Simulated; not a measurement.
# Generalised stacking fault on (110) of BePd (80 atoms): cost and accuracy of settings, part 2 of 2

One fixed geometry of generalised stacking fault on (110) of BePd (80 atoms) is solved on a ladder of settings. A setting counts as converged where the r.m.s. difference of forces stays under 1 % of the r.m.s. force.

Kohn-Sham DFT, PBE, PAW (set soft_2), plane waves.

The cell: 40 Be and 40 Pd. The cell is under 6 Å thick along one periodic direction. The host structure and its lattice constant were typed by rule, without a check against the phase diagram.

So far. Step 3 (Γ point alone): Forces differ from the reference by 177 meV/Å r.m.s., 34 % of their size, far over a tolerance of 1 %; the energy by +271 meV/atom and the pressure by +3.0 GPa. The setting is coarser than the default on purpose. Step 4 (Cutoff 600 eV): Forces differ from the reference by 0.16 meV/Å r.m.s., 0.030 % of their size, well within a tolerance of 1 %; the energy by -1.4 meV/atom.

### Step 5. Dispersion D3(BJ)+ATM

Semilocal functionals miss long-range dispersion, so a term for it is added. Such a term doesn't depend on the density, so the levels stay.

This step: Kohn-Sham DFT, PBE+D3(BJ) with three-body term, PAW (set soft_2), plane waves.

input.yaml reads:

```yaml
crystal:
  lattice:
    - [5.626, 0.0, 0.0]
    - [0.0, 7.95637, 0.0]
    - [1.64094, 0.0, 19.89091]
  atoms:
    [... the 80 atom lines of step 2 ...]
kpoints:
  mp_grid: { grid: [4, 3, 1] }
hamiltonian:
  xc: pbe
  dispersion: d3bjatm
scf:
  occupations: { method: fermi_dirac, width: 0.1 }
output:
  forces: true
  stress: true
  populations: true
  dos:
    method: { smearing: { sigma: 0.15 } }
    de: 0.1
    projected: { site_lists: { Be: [Be], Pd: [Pd] } }
  eigenvalues: true
```

Launch:

```sh
> dft run input.yaml --threads 4 --pin off --max-ram 8192MiB --backend cpu --events-out ev --progress --plain --runs-dir out
```

Numbers of over 12 decimals in the logs are rounded to 6 here.

Output:

```text
[...]
Crystal: 80 atoms, lattice volume = 890.368 Å³
Basis set: ecut = 420 eV, 17393 PW (Γ), exchange–correlation on 80×108×270 points (8 copies of the dense FFT grid, shifted against one another)
Bands: 480, of which v1, the nominal top of the filled ones, is band 400 counted from 1 (399 counted from 0)
Symmetry: 1 space group operations
[...]
k-points: 7 of 12 (time reversal used)
[...]
SCF iter   1: F=—  HF=-282703.032664 eV  |F-HF|=—  |Δ(HF+E_count)|=         —  Δρ=3.62e-3  dr2=7.03e-1  ethr=1.77e-3  ⟨swp⟩=5.0  Hψ=12190  notcnv=0  defer=160
[...]
SCF iter   7: F=—  HF=-282703.015736 eV  |F-HF|=—  |Δ(HF+E_count)|=   4.11e-4  Δρ=5.61e-6  dr2=3.31e-7  ethr=8.17e-10  ⟨swp⟩=2.1  Hψ=4768  notcnv=0  defer=199
SCF iter   8: F=-282703.015736 eV  HF=-282703.015736 eV  |F-HF|=1.87e-8  |Δ(HF+E_count)|=   4.87e-8  Δρ=1.19e-6  dr2=2.45e-8  ethr=1.25e-11  ⟨swp⟩=10.1  Hψ=14950  notcnv=0
SCF 1 converged in 8 iterations: F = -282703.015736 eV  dr2 = 2.45e-8
[...]
SCF converged after 8 iterations
Free energy (F): -282703.015736 eV
[...]
Internal energy: -282702.016693 eV  (E = F + TS)
E sigma→0 (E₀):  -282702.516214 eV
Entropy (-TS):   -0.999043 eV (-12.488 meV/atom)
Fermi energy:    16.872271 eV
[...]
Σ components = -282703.015736   (vs F -282703.015736, Δ=0.00e0)
--- Forces (eV/Å), atoms counted from 1 ---
  atom   1  Be    -0.34946187    -0.03613680    -2.24089307
  atom   2  Pd     0.35985558    -0.00202049     1.81090007
  atom   3  Be    -0.39622702     0.09569466    -2.85168669
  atom   4  Pd     0.27749086     0.02748245     1.21264764
[...]
atom  80  Pd    -0.16525977     0.08538204    -1.12047876
  max |Σ_I F_I| component: 3.08e-5 eV/Å
--- Stress (GPa, compression-positive) ---
       -1.969761       0.003829       0.890743
        0.003829      -2.975214       0.029784
        0.890743       0.029784       3.005917
  P = ⅓ Tr σ = -0.6464 GPa (-6.464 kbar)
--- Band table (eV; the first three rows and the last of 7) ---
[...]
--- Löwdin populations: 80 sites ---
  site symbol       q [e]
     0     Be      1.4038
     1     Pd     17.6239
     2     Be      1.4051
[...]
79     Pd     17.6209
  spilling = 0.049883 (of n_electrons = 800.000000)
```

It took 3.4 min on 4 threads of Arm Neoverse V2, shared host; peak memory 4.8 GiB.

Forces differ from the reference by 0.61 meV/Å r.m.s., 0.12 % of their size; the pressure by -5.8 GPa.

### Step 6. Support functions low

With localised support functions most steps grow linearly with size, though the diagonalisation grows faster unless the density matrix is cut; this run measures error and cost at this size. The level low gives here a grid of 30×48×96 points and a radius of 3.51 Å.

This step: Kohn-Sham DFT, PBE, PAW (set soft_2), localised support functions (low).

input.yaml, the sections that differ from step 5:

```yaml
hamiltonian:
  xc: pbe
scf:
  occupations: { method: fermi_dirac, width: 0.1 }
  eigensolver: { kind: { support_functions: { accuracy: low } } }
  mixing: { beta: 0.4 }
  max_iter: 150
output:
  forces: true
  stress: true
# crystal, kpoints: as in step 5
```

Output:

```text
Warning: scf.eigensolver.kind.support_functions: disabling space-group detection — the functions' gradient is summed over unrotated k-points, so no spatial operation reduces the k-mesh or symmetrises the density; time reversal is kept, so that k and −k are solved as one point where they differ and the mesh holds both, and exact exchange and, on two spinor components, a DFT+U term hold to it where the run has them: [...]
settings of this run that can trade accuracy for cost: scf.eigensolver.kind.support_functions; scf.eigensolver.kind.support_functions.accuracy: low [...]
[...]
Crystal: 80 atoms, lattice volume = 890.368 Å³
Basis set: ecut = 420 eV, 17393 PW (Γ), exchange–correlation on 80×120×270 points (8 copies of the dense FFT grid, shifted against one another)
Bands: 480, of which v1, the nominal top of the filled ones, is band 400 counted from 1 (399 counted from 0)
Symmetry: 1 space group operations
k-points: 7 of 12 (time reversal used)
[...]
Eigensolver: Support functions (low, 30×48×96 points, laid for a spacing of at most 0.220337 Å, radius 3.505197 Å, 1 species' potentials softened for the grid, 2 wholly corrected for its errors in the mean over positions, 2 with the egg-box correction, energy correction by stochastic trace)
[...]
SCF iter   1: F=—  HF=-282753.730615 eV  |F-HF|=—  |Δ(HF+E_count)|=         —  Δρ=2.21e-1  dr2=5.79e2  ethr=1.00e-1
[...]
SCF iter  13: F=—  HF=-282666.793899 eV  |F-HF|=—  |Δ(HF+E_count)|=   1.13e-2  Δρ=6.08e-6  dr2=3.27e-7  ethr=2.33e-10  κ⁻¹=3.5e-7(r=7)
SCF iter  14: F=-282666.803346 eV  HF=-282666.803346 eV  |F-HF|=1.91e-7  |Δ(HF+E_count)|=   9.45e-3  Δρ=5.04e-6  dr2=2.96e-7  ethr=4.09e-11
SCF 1 converged in 14 iterations: F = -282666.920288 eV  dr2 = 2.96e-7
[...]
SCF converged after 14 iterations
Stability not checked: this state was not tested for a lower state beside it, because the mixer in use, unlike msr1, does not test its closes by its own steps (another_mixer; see scf.mixing.algorithm and scf.lower_state_search)
Free energy (F): -282666.920288 eV
[...]
Internal energy: -282665.922057 eV  (E = F + TS)
E sigma→0 (E₀):  -282666.421173 eV
Entropy (-TS):   -0.998231 eV (-12.478 meV/atom)
Fermi energy:    16.871938 eV
[...]
Σ components = -282666.920288   (vs F -282666.920288, Δ=0.00e0)
--- Forces (eV/Å), atoms counted from 1 ---
  atom   1  Be    -0.35099958    -0.03526694    -2.24012168
  atom   2  Pd     0.35881764    -0.00290237     1.81120103
  atom   3  Be    -0.39874138     0.09657762    -2.85169427
  atom   4  Pd     0.27851212     0.02804173     1.21222507
[...]
atom  80  Pd    -0.16712618     0.08418661    -1.11813238
  max |Σ_I F_I| component: 1.27e-2 eV/Å
--- Stress (GPa, compression-positive) ---
        3.840102       0.004090       0.894806
        0.004090       2.853823       0.030269
        0.894806       0.030269       8.825999
  P = ⅓ Tr σ = 5.1733 GPa (51.733 kbar)
--- Band table (eV; the first three rows and the last of 7) ---
[...]
guard bands above this table: 60 of the run's 480 bands (output.publish_guard_bands: true publishes all)
[...]
```

Run time: 3.6 min. Hardware: 4 threads; peak memory 2.9 GiB.

The program notes that the band table was not solved further than the SCF left it and it switched symmetry off.

Keys that differ from the reference: support_functions.accuracy = "low", scf.max_iter = 150 and scf.mixing.beta = 0.4.

Forces differ from the reference by 0.67 meV/Å r.m.s., 0.13 % of their size, well within a tolerance of 1 %; the energy by -1.6 meV/atom and the pressure by +0.025 GPa.

### Step 7. The ladder side by side

Each row is set against the plane-wave reference (Kohn-Sham DFT, PBE, PAW (set soft_2), plane waves; r.m.s. force component 0.520 eV/Å). Energies are set beside the reference only for runs with its functional, potentials and electron count. The program adds a Pulay correction for the finite basis to its stress, so pressure follows the cutoff otherwise than in a code without one. Times are for 4 threads of Arm Neoverse V2, shared host. The reference's time includes the DOS and grids, which some other runs skip.

| run | Δ force, r.m.s. (meV/Å) | share of r.m.s. force (%) | Δ energy (meV/atom) | Δ pressure (GPa) | cycles | time | host memory (GiB) |
| --- | --- | --- | --- | --- | --- | --- | --- |
| reference | - | - | - | - | 8 | 3.6 min | 4.8 |
| Γ point alone | 177 | 33.9 | 271 | 3.02 | 9 | 15 s | 1.4 |
| cutoff 600 eV | 0.158 | 0.0304 | -1.44 | -0.018 | 8 | 5.6 min | 5.6 |
| dispersion D3(BJ)+ATM | 0.606 | 0.116 | - | -5.79 | 8 | 3.4 min | 4.8 |
| support functions low | 0.667 | 0.128 | -1.61 | 0.0255 | 14 | 3.6 min | 2.9 |

### Step 8. What the reference run shows

With the settings judged, the reference run is read for its physics.

Neighbours are counted within 2.98 Å (Be-Be), 2.72 Å (Be-Pd), 3.16 Å (Pd-Pd), cutoffs set anew for this text.

Length of the force by element and coordination:

| element | coordination | atoms | mean length of the force (eV/Å) | spread | least | most |
| --- | --- | --- | --- | --- | --- | --- |
| Be | all | 40 | 0.556 | 0.943 | 0.0404 | 2.88 |
| Be | 11 | 8 | 2.43 | 0.201 | 2.25 | 2.88 |
| Be | 14 | 32 | 0.0869 | 0.0348 | 0.0404 | 0.205 |
| Pd | all | 40 | 0.399 | 0.517 | 0.0104 | 1.84 |
| Pd | 13 | 8 | 1.41 | 0.231 | 1.13 | 1.84 |
| Pd | 14 | 32 | 0.148 | 0.0639 | 0.0104 | 0.342 |

Density of states as counts of states in windows of 1 eV (from the Fermi level), total and the larger projections:

| from (eV) | to (eV) | total | Pd d | Be s |
| --- | --- | --- | --- | --- |
| -10 | -9 | 2.4 | 0.0 | 2.1 |
| -9 | -8 | 7.8 | 0.4 | 6.6 |
| -8 | -7 | 14.5 | 3.3 | 9.5 |
| -7 | -6 | 58.0 | 40.5 | 13.5 |
| -6 | -5 | 87.4 | 78.1 | 3.3 |
| -5 | -4 | 80.4 | 73.6 | 2.4 |
| -4 | -3 | 105.8 | 97.4 | 4.3 |
| -3 | -2 | 85.5 | 73.4 | 6.1 |
| -2 | -1 | 22.6 | 13.1 | 4.2 |
| -1 | 0 | 16.5 | 4.6 | 2.0 |
| 0 | 1 | 26.2 | 5.4 | 1.2 |
| 1 | 2 | 19.4 | 2.3 | 0.9 |
| 2 | 3 | 17.2 | 1.2 | 0.6 |
| 3 | 4 | 13.5 | 0.7 | 1.0 |
| 4 | 5 | 10.3 | 0.4 | 1.1 |

The stored curve holds about 481 of the 800 electrons; the rest, give or take the few that broadening carries across the Fermi level, lie in deeper levels below its range.

The levels nearest the highest filled one (over half full), pooled over k-points and spins:

| level less the highest filled one (eV) | occupation |
| --- | --- |
| -0.0243 | 1.12 |
| -0.0219 | 1.11 |
| -0.0216 | 1.11 |
| -0.0187 | 1.10 |
| -2.0e-4 | 1.00 |
| 0 | 1.00 |
| 0.0035 | 0.986 |
| 0.0066 | 0.971 |
| 0.0074 | 0.967 |
| 0.024 | 0.884 |
| 0.0277 | 0.866 |
| 0.028 | 0.864 |

Electrostatic potential energy in the ca plane at fractional y = 0.000, with atoms of Be and Pd within 0.2 Å of it. With pseudopotentials it is smooth inside the atoms' cores, unlike the true potential.

Ten even steps from '0' (-53 eV) to '9' (18 eV), each cell a mean:
```
99999999973258999999754699877899889985336899
99998789985468999999732589999997446998778997
78974236998889976799854689999997325899999974
36862004899999742369988899767898657999999973
25862004899999620048999997313689889986568986
67985346899999620148999996200489999973125899
99999889987789864479999997301489999962004899
99999999974368998899866898645799999973114899
99999899974258999999743589988998668997557999
89986568986579998999743589999997325899999986
57863025899999864579976799888997435899999973
25751004899999630158999998535799768998789984
46873125899999620048999996201589999975347998
78997568998899741258999996200489999962014899
99999999985579986689988998423589999962004899
```
Columns run along c (16.0 Å, from fractional 0.00 to 0.80 of the cell; values clipped at the 3rd and 97th percentile), rows up along a (5.6 Å). Atoms in or near the plane, at fractional coordinates: Pd at (0.10, 0.22), Be at (0.00, 0.21), Pd at (0.10, 0.72), Be at (0.20, 0.94), Pd at (0.30, 0.16), Be at (0.20, 0.44), Pd at (0.30, 0.66), Be at (0.40, 0.88), Pd at (0.50, 0.10), Be at (0.40, 0.38), Pd at (0.50, 0.60), Be at (0.60, 0.83), Pd at (0.70, 0.05), Be at (0.60, 0.32) and more.

Valence density in the ca plane at fractional y = 0.000, with atoms of Be and Pd within 0.2 Å of it. It is the smooth field of the valence electrons, not physical close to the nuclei.

Ten even steps from '0' (0 e/Å³) to '9' (13 e/Å³), each cell a mean:
```
00000000000000000000000000000000000002441000
00000000000000000000000000000000000000000000
00003531000000001000000000000000000000000000
00016983000000036410000000011000000000000000
00015983000000169830000000365100000001210000
00001431000000158720000001698300000014752000
00000000000000013310000001487300000016983000
00000000000000000000000000132100000004762000
00000000000000000000000000000000000001220000
00001210000000000000000000000000000000000000
00015862000000012200000000000000000000000000
00016983000000158620000000232000000000000000
00003762000000169830000001597200000002431000
00000110000000036520000001698300000016972000
00000000000000001100000000254100000015983000
```
Columns run along c (16.0 Å, from fractional 0.00 to 0.80 of the cell), rows up along a (5.6 Å). Atoms in or near the plane, at fractional coordinates: Pd at (0.10, 0.22), Be at (0.00, 0.21), Pd at (0.10, 0.72), Be at (0.20, 0.94), Pd at (0.30, 0.16), Be at (0.20, 0.44), Pd at (0.30, 0.66), Be at (0.40, 0.88), Pd at (0.50, 0.10), Be at (0.40, 0.38), Pd at (0.50, 0.60), Be at (0.60, 0.83), Pd at (0.70, 0.05), Be at (0.60, 0.32) and more.

Forces differ by site in this geometry: Be atoms with 11 neighbours bear 2.4 eV/Å on average, against 0.087 eV/Å for those with 14.

### Step 9. Structure statistics

These statistics describe the geometry on which the runs were made.

Density 8.61 g/cm³, 11.13 Å³ an atom.

Pair distribution functions g(r), in bins of 0.1 Å:

| r (Å) | total | Be-Be | Be-Pd | Pd-Pd |
| --- | --- | --- | --- | --- |
| 1.85 | 0.00 | 0.00 | 0.00 | 0.00 |
| 1.95 | 0.17 | 0.00 | 0.34 | 0.00 |
| 2.05 | 0.27 | 0.00 | 0.54 | 0.00 |
| 2.15 | 0.00 | 0.00 | 0.00 | 0.00 |
| 2.25 | 0.00 | 0.00 | 0.00 | 0.00 |
| 2.35 | 0.04 | 0.00 | 0.08 | 0.00 |
| 2.45 | 11.30 | 0.00 | 22.70 | 0.00 |
| 2.55 | 0.00 | 0.00 | 0.00 | 0.00 |
| 2.65 | 0.00 | 0.00 | 0.00 | 0.00 |
| 2.75 | 1.12 | 2.65 | 0.00 | 1.84 |
| 2.85 | 5.13 | 9.88 | 0.00 | 10.70 |
| 2.95 | 0.00 | 0.00 | 0.00 | 0.00 |
| 3.05 | 0.38 | 0.76 | 0.00 | 0.76 |
| 3.15 | 0.00 | 0.00 | 0.00 | 0.00 |
| 3.25 | 0.50 | 0.67 | 0.33 | 0.67 |
| 3.35 | 0.00 | 0.00 | 0.00 | 0.00 |
| 3.45 | 0.00 | 0.00 | 0.00 | 0.00 |
| 3.55 | 0.00 | 0.00 | 0.00 | 0.00 |
| 3.65 | 0.13 | 0.00 | 0.27 | 0.00 |
| 3.75 | 0.00 | 0.00 | 0.00 | 0.00 |
| 3.85 | 0.00 | 0.00 | 0.00 | 0.00 |
| 3.95 | 5.89 | 11.80 | 0.00 | 11.80 |
| 4.05 | 0.16 | 0.33 | 0.00 | 0.33 |
| 4.15 | 0.20 | 0.41 | 0.00 | 0.41 |
| 4.25 | 0.08 | 0.19 | 0.00 | 0.14 |
| 4.35 | 0.11 | 0.19 | 0.00 | 0.24 |
| 4.45 | 0.53 | 0.00 | 1.07 | 0.00 |
| 4.55 | 0.00 | 0.00 | 0.00 | 0.00 |
| 4.65 | 8.60 | 0.00 | 17.20 | 0.00 |
| 4.75 | 0.02 | 0.00 | 0.04 | 0.00 |
| 4.85 | 2.75 | 5.45 | 0.00 | 5.56 |
| 4.95 | 0.08 | 0.22 | 0.00 | 0.11 |
| 5.05 | 0.00 | 0.00 | 0.00 | 0.00 |
| 5.15 | 0.40 | 0.00 | 0.80 | 0.00 |
| 5.25 | 0.13 | 0.26 | 0.00 | 0.26 |
| 5.35 | 0.28 | 0.00 | 0.55 | 0.00 |
| 5.45 | 0.09 | 0.00 | 0.18 | 0.00 |
| 5.55 | 0.05 | 0.09 | 0.00 | 0.11 |
| 5.65 | 1.52 | 3.05 | 0.00 | 3.02 |
| 5.75 | 0.27 | 0.43 | 0.11 | 0.43 |
| 5.85 | 0.21 | 0.41 | 0.00 | 0.41 |
| 5.95 | 0.24 | 0.20 | 0.29 | 0.20 |
| 6.05 | 0.05 | 0.00 | 0.10 | 0.00 |
| 6.15 | 4.81 | 0.00 | 9.62 | 0.00 |

Bonds by pair of elements; cutoffs follow the first minimum of g(r), held within bounds set by covalent radii, and pairs that aren't listed don't count as bonded (cutoffs were set anew for this text, so counts can differ from the run's own analysis):

| pair A-B | cutoff (Å) | bonds | mean length (Å) | spread (Å) | shortest (Å) | B about A | A about B |
| --- | --- | --- | --- | --- | --- | --- | --- |
| Be-Be | 2.98 | 112 | 2.81 | 0.015 | 2.77 | 5.6 | 5.6 |
| Be-Pd | 2.72 | 312 | 2.42 | 0.07 | 1.97 | 7.8 | 7.8 |
| Pd-Pd | 3.16 | 120 | 2.83 | 0.06 | 2.78 | 6 | 6 |

How many atoms have how many bonded neighbours:

| element | mean | 11 | 13 | 14 |
| --- | --- | --- | --- | --- |
| Be | 13.4 | 8 | 0 | 32 |
| Pd | 13.8 | 0 | 8 | 32 |

Bond length by coordination (bonds to H left out):

| element | coordination | atoms | mean bond length (Å) |
| --- | --- | --- | --- |
| Be | 11 | 8 | 2.54 |
| Be | 14 | 32 | 2.60 |
| Pd | 13 | 8 | 2.61 |
| Pd | 14 | 32 | 2.60 |

By these cutoffs 80 % of Be atoms have 14 and 80 % of Pd atoms have 14 bonded neighbours.

Local excerpt of 15 atoms (numbers count through the whole input) about Pd28, picked at random; x, y, z are measured from there.

| atom | x | y | z | distance (Å) | bonds | Fx | Fy | Fz (eV/Å) |
| --- | --- | --- | --- | --- | --- | --- | --- | --- |
| Pd28 | 0.00 | 0.00 | 0.00 | 0.00 | 14 | -0.08 | -0.11 | 0.02 |
| Be41 | 1.40 | 0.00 | 1.98 | 2.43 | 14 | -0.03 | -0.01 | 0.02 |
| Be39 | -1.40 | 1.99 | 0.00 | 2.43 | 14 | -0.09 | 0.01 | -0.07 |
| Be27 | -1.42 | 0.00 | -1.98 | 2.43 | 14 | -0.02 | -0.02 | -0.09 |
| Be25 | 1.40 | 0.01 | -1.99 | 2.43 | 14 | -0.02 | -0.04 | 0.01 |
| Be29 | 1.40 | -1.99 | 0.00 | 2.44 | 14 | -0.03 | 0.03 | -0.04 |
| Be37 | 1.39 | 2.00 | -0.01 | 2.44 | 14 | 0.03 | -0.03 | -0.02 |
| Be31 | -1.41 | -1.99 | 0.01 | 2.44 | 14 | 0.01 | 0.05 | -0.11 |
| Be43 | -1.44 | -0.01 | 2.00 | 2.46 | 14 | 0.10 | 0.05 | -0.07 |
| Pd26 | 2.80 | 0.01 | -0.01 | 2.80 | 14 | 0.04 | -0.10 | 0.08 |
| Pd24 | -0.02 | 1.97 | -2.00 | 2.81 | 14 | 0.03 | 0.16 | 0.14 |
| Pd40 | -0.02 | 2.00 | 1.97 | 2.81 | 14 | 0.05 | -0.12 | 0.16 |
| Pd32 | -0.02 | -2.00 | 1.99 | 2.82 | 14 | 0.12 | 0.11 | -0.08 |
| Pd26 | -2.82 | 0.01 | -0.01 | 2.82 | 14 | 0.04 | -0.10 | 0.08 |
| Pd16 | -0.01 | -2.00 | -2.01 | 2.83 | 14 | 0.03 | 0.13 | 0.18 |

The column of bonds counts only the pairs Be-Be within 2.98 Å, Be-Pd within 2.72 Å, Pd-Pd within 3.16 Å; other neighbours, such as metal atoms beside each other in a compound, aren't counted, and periodic images can show an atom twice.

### Step 10. What came out

| Quantity | Value |
| --- | --- |
| free energy per atom | -3533.3349 eV/atom |
| density | 8.611 g/cm³ |
| pressure | 5.148 GPa |
| r.m.s. force component | 0.5205 eV/Å |
| wall time of the 5 DFT runs | 17 min |

Tightening the reference moves its forces by 0.030 % with a cutoff of 600 eV, within the tolerance. No finished run tests a denser k-mesh on its own, so convergence there is open, and in a cell without a clear gap sampling can be the largest error. Of the other numerical variants, support functions low (0.13 %) stays within 1 % of the reference; Γ point alone (34 %) lies over 1 %. The change to dispersion D3(BJ)+ATM moves the forces by 0.61 meV/Å r.m.s. (0.12 %). Differences between support functions and plane waves include what basis error the plane-wave run still has.

82 levels are partly filled, by over 2 % (on the run's k-points), as in a metal. Forces differ by site in this geometry: Be atoms with 11 neighbours bear 2.4 eV/Å on average, against 0.087 eV/Å for those with 14. Counting bonds as in the table, 80 % of Be atoms have 14 and 80 % of Pd atoms have 14 bonded neighbours.

What to keep in mind: The geometry was built by rule, was displaced at random and isn't relaxed at this level: its force components are 0.52 eV/Å r.m.s. The stress is far from hydrostatic: its diagonal is 3.8, 2.8, 8.8 GPa, compression counted positive. The pressure of 5.1 GPa belongs to a cell and atoms that aren't relaxed at this level.

[Logs are printed without paths, hosts, clocks, repeated set-up lines and the standing remarks that a program may print on its own settings, such as how far it seeks lower states.]

[Hosts, paths, dates, database ids (printed as entryN), source tags and the programs' standing remarks are cut or masked in the printed files.]
